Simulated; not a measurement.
An input for the program (ThSO (P4/nmm)):

```yaml
crystal:
  lattice:
    - [3.963, 0.0, 0.0]
    - [0.0, 3.963, 0.0]
    - [0.0, 0.0, 6.746]
  atoms:
    - { symbol: Th, position: [0.0, 0.5, 0.2] }
    - { symbol: Th, position: [0.5, 0.0, 0.8] }
    - { symbol: S, position: [0.0, 0.5, 0.647] }
    - { symbol: S, position: [0.5, 0.0, 0.353] }
    - { symbol: O, position: [0.0, 0.0, 0.0] }
    - { symbol: O, position: [0.5, 0.5, 0.0] }
kpoints:
  mp_grid: { grid: [4, 4, 2] }
hamiltonian:
  xc: lda
  pseudopotentials: { kind: paw, source: dft }
scf:
  occupations: { method: fixed }
gw:
  n_empty_bands: 441
  ecut_chi: 150
  qp_bands: [v6, c3]
  qp_kpoints: [[0, 0, 0]]
  screening: { model: contour_deformation }
```

```sh
dft run input.yaml --threads 3 --pin off --max-ram 64512MiB --backend cuda --events-out ev --progress --plain --runs-dir out --devices 1 --max-vram 24GiB  # rebuilt from the run's record
```

Estimate wall time and host memory on 1 × NVIDIA H100 80GB HBM3 (shared by 3 runs) with 3 threads of AMD EPYC 7R13 (Zen 3), shared host.

It took 16 s; on shared hardware allow 7.9 s to 32 s. Peak host memory was 2.1 GiB. The sizes that set the cost: 6781 plane waves a state, 12 irreducible k points, 465 bands summed, 433 plane waves in the screening and 9 SCF cycles.

The screening grows as filled bands × empty bands × pairs of k points, times the square of the screening basis for the matrix.

[Paths, hosts, dates, memory and timing lines, banners, echoed tables and standing remarks are left out of the program output.]

[Logs are printed without paths, hosts, clocks, repeated set-up lines and the standing remarks that a program may print on its own settings, such as how far it seeks lower states.]

[Runs of the session that timed out or met a known fault of the program may be left out.]

[Cells called generated may have been cut or substituted from an entry of the Crystallography Open Database or the Materials Project.]

[Hosts, paths, dates, database ids (printed as entryN), source tags and the programs' standing remarks are cut or masked in the printed files.]
